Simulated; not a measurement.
# WSeS (model structure): second-harmonic generation and kin

Aim: the second-order susceptibility of WSeS (model structure), which has no centre of inversion. The structure is a model built here, which may or may not match a known phase.

Program: an electronic-structure code. Level of theory: DFT, PBE, plane-wave PAW, default files, scalar-relativistic, independent-particle optical response without local fields. Results are calculated unless marked as measured.

This is a report of a sequence of runs, with most program output left out.

### Step 1. Starting point

The cell holds 3 atoms: 1 W, 1 Se and 1 S. Cell: a = 3.295 Å, b = 3.295 Å, c = 30.277 Å, α = 90.0°, β = 90.0°, γ = 120.0°. The S of the upper face replaced by Se in a single layer of WS2. Vacuum lies along c. The height across the vacuum is the one that the program set for its solve, not the one typed.

### Step 2. Relaxation

The structure was built or cut out here, so it is relaxed before any spectrum is computed.

This step: DFT, PBE, plane-wave PAW, default files, scalar-relativistic, relaxation.

Input file input.yaml:

```yaml
crystal:
  lattice:
    - [3.29540323, 0.0, 0.0]
    - [-1.64770161, 2.85390291, 0.0]
    - [0.0, 0.0, 19.125]
  atoms:
    - { symbol: W, position: [0.0, 0.0, 0.5] }
    - { symbol: Se, position: [0.33333333, 0.66666667, 0.58466425] }
    - { symbol: S, position: [0.33333333, 0.66666667, 0.41533575] }
  periodic: [true, true, false]
kpoints:
  mp_grid: { grid: [9, 9, 1] }
scf:
  occupations: { method: fermi_dirac, width: 0.05 }
hamiltonian:
  xc: pbe
  pseudopotentials: { kind: paw }
output:
  forces: true
  stress: true
relax:
  f_tol: 0.02
  max_steps: 50
  cell: {}
```

Launch:

```bash
$ dft run input.yaml --threads 4 --pin off --max-ram 8192MiB --backend cpu --events-out ev --progress --plain --runs-dir out
```

Elapsed: 11 s, on 4 threads of Arm Neoverse V2, shared host; peak memory 0.56 GiB.

With the open boundary the program solves in a cell lengthened to 30.3 Å along the normal; volumes below are of that cell.

Step by step:

```csv
step,energy less that of the first step (eV),largest force component (eV/Å),volume (Å³)
1,0.0000,2.4902,284.75
2,-0.0758,1.6478,275.50
3,-0.1257,0.0878,278.00
4,-0.1262,0.0449,277.46
5,-0.1263,0.0049,277.28
6*,-0.1260,0.0048,277.28
```

Relaxation steps marked * repeat the geometry before them on a plane-wave basis chosen anew for their cell, so energy and pressure can jump there.

The run keeps the 6 symmetry operations that it works with, so distortions that break them were not tested.

```csv
cell as run,before,after,change
a (Å),3.295,3.252,-1.3 %
b (Å),3.295,3.252,-1.3 %
```

The atoms that moved most (Å, along periodic axes as changes of fractional coordinates times the final cell, across vacuum about the mean position):

```csv
atom,dx,dy,dz,length
W1,0.000,0.000,-0.059,0.059
Se2,0.000,0.000,0.035,0.035
S3,0.000,0.000,0.023,0.023
```

The relaxed structure:

```cif
data_structure
_symmetry_space_group_name_H-M 'P 1'
_symmetry_Int_Tables_number 1
_cell_length_a 3.2519
_cell_length_b 3.2519
_cell_length_c 30.2768
_cell_angle_alpha 90.000
_cell_angle_beta 90.000
_cell_angle_gamma 120.000
_cell_volume 277.28
loop_
_atom_site_label
_atom_site_type_symbol
_atom_site_fract_x
_atom_site_fract_y
_atom_site_fract_z
_atom_site_occupancy
W1 W 0.00000 0.00000 0.31390 1
Se2 Se 0.33333 0.66667 0.37048 1
S3 S 0.33333 0.66667 0.26312 1
```

The relaxation ends with a largest force component of 0.0048 eV/Å.

### Step 3. Ground state and bands

The self-consistent density comes first; it also tells whether there is a gap, which decides the occupations and the need for a Drude term.

This step: DFT, PBE, plane-wave PAW, default files, scalar-relativistic, ground state.

Input file input.yaml:

```yaml
crystal:
  lattice:
    - [3.2518854072, -2.8e-09, 0.0]
    - [-1.6259427011, 2.8162153742, 0.0]
    - [0.0, 0.0, 30.276815125]
  atoms:
    - { symbol: W, position: [0.0, 0.0, 0.3139007477] }
    - { symbol: Se, position: [0.3333333333, 0.6666666667, 0.3704825065] }
    - { symbol: S, position: [0.3333333333, 0.6666666667, 0.2631239351] }
  periodic: [true, true, false]
kpoints:
  mp_grid: { grid: [9, 9, 1] }
  band_path:
    path:
      - [0.0, 0.0, 0.0]
      - [0.5, 0.0, 0.0]
      - [0.33333333, 0.33333333, 0.0]
      - [0.0, 0.0, 0.0]
    npoints: 20
scf:
  occupations: { method: fermi_dirac, width: 0.05 }
  n_extra_bands: 7
hamiltonian:
  xc: pbe
  pseudopotentials: { kind: paw }
output:
  forces: true
  stress: true
  populations: true
  write_bands: true
  write_density: true
  write_potential: true
  elf: true
  volumetric_format: npy
```

Wall time 7.5 s (4 threads); peak memory 0.66 GiB.

Read-outs, printed or worked out from the files:

* free energy: -16758.0182 eV
* Fermi energy: -4.571 eV
* gap by band count: 1.699 eV
* electrons: 36
* symmetry operations: 6
* gap on the path: 1.699 eV
* least direct gap on the path: 1.699 eV

There is a gap, 1.70 eV on the path.

### Step 4. Spectrum

The spectrum is a sum over vertical transitions between filled and empty bands at the fixed density, so many empty bands are needed.

This step: DFT, PBE, plane-wave PAW, default files, scalar-relativistic, independent-particle optical response without local fields.

input.yaml, the sections that differ from step 3:

```yaml
kpoints:
  mp_grid: { grid: [9, 9, 1] }
scf:
  occupations: { method: fixed }
output:
  optics:
    e_range: [0, 15]
    de: 0.05
    sigma: 0.1
    nscf_kmesh: { grid: [18, 18, 1] }
    bands: { spectra_wanted_up_to: 15 }
# crystal, hamiltonian: as in step 3
```

Wall time 63 s (4 threads); peak memory 1.4 GiB; 4.1 min of CPU time.

This step gave:

* static polarisability along x: 7.146 Å
* onset (0.5 % absorbance, or the direct gap if higher): 1.699 eV
* strongest absorbance peak: 4.020 eV
* peak absorbance: 20.63 %
* least direct gap on the mesh: 1.699 eV
* bands summed: 69
* spectra valid up to: 21.88 eV
* program's estimate of the k-sum error in Im epsilon: 0.11 %
* electrons in the f-sum: 22.39

The absorbance of the free sheet, E ∥ x or y has structure finer than the step of the table below, so its rows give means over 0.5 eV, whole bins alone (the curve runs from 0 to 15 eV). Peaks (eV: height): 3.05: 20.3, 4.00: 20.6, 5.35: 17.9, 6.40: 18.9, 7.05: 18.1, 8.20: 11.2, 10.90: 14.9.

Absorbance of the free sheet, E ∥ x or y against photon energy; means over each step:

```csv
photon energy (eV),"absorbance of the free sheet, E ∥ x or y (%)"
1.0,0
1.5,0.545
2.0,4.24
2.5,11.8
3.0,17.2
3.5,14.8
4.0,18.5
4.5,16.5
5.0,13.8
5.5,16.6
6.0,15.0
6.5,16.3
7.0,14.9
7.5,8.64
8.0,10.5
8.5,9.14
9.0,9.96
9.5,11.5
10.0,12.2
10.5,13.2
11.0,13.8
11.5,11.7
12.0,10.5
12.5,10.8
13.0,9.42
13.5,7.84
14.0,7.85
14.5,7.33
```

### Step 5. Second-order susceptibility

Perturbation theory gives the static χ(2) as a third derivative of the energy, with local fields and without empty bands; it vanishes with a centre of inversion.

This step: DFT, PBE, plane-wave PAW, default files, scalar-relativistic, static second-order response by perturbation theory.

input.yaml, as its differences from that of step 4:

```diff
@@ -17,8 +17,3 @@
   pseudopotentials: { kind: paw }
-output:
-  optics:
-    e_range: [0, 15]
-    de: 0.05
-    sigma: 0.1
-    nscf_kmesh: { grid: [18, 18, 1] }
-    bands: { spectra_wanted_up_to: 15 }
+dielectric:
+  raman: true
```

Wall time 11 min (4 threads); peak memory 2.8 GiB.

Numbers from this step:

| Quantity | Value |
| --- | --- |
| largest chi(2) component at low energy | 17.29 nm pm/V |

Static second-order susceptibility; symmetry ties some of these components together, cell value times cell height. Chi2, by row:

```csv
component,χ(2) (nm·pm/V)
xxy,17.29
xxz,-1.41
yyy,-17.29
yyz,-1.41
zzz,-0.09
```

### Step 6. Outcome

| Item | Value |
| --- | --- |
| gap on the path | 1.70 eV |
| least direct gap on the path | 1.70 eV |
| static polarisability along x | 7.15 Å |
| onset (0.5 % absorbance, or the direct gap if higher) | 1.70 eV |
| strongest absorbance peak | 4.02 eV |
| peak absorbance | 20.6 % |
| largest chi(2) component at low energy (second-order susceptibility) | 17.3 nm pm/V |

**Reading.** The largest component at low energy is 17.3 nm pm/V. In the base spectrum excitons and phonon-assisted transitions are missing, and so are local fields; PBE gaps are as a rule too small, which pulls the onset down and the polarisability up. In the base run ε includes the program's bounded estimate of what the bands above those summed add. Spin-orbit coupling is left out although heavy atoms are present. In the base run the cell is 30.3 Å high, and the in-plane polarisability is (ε − 1) times that height over 4π; a run in another cell uses its own height.

[Logs are printed without paths, hosts, clocks, repeated set-up lines and the standing remarks that a program may print on its own settings, such as how far it seeks lower states.]

[Hosts, paths, dates, database ids (printed as entryN), source tags and the programs' standing remarks are cut or masked in the printed files.]
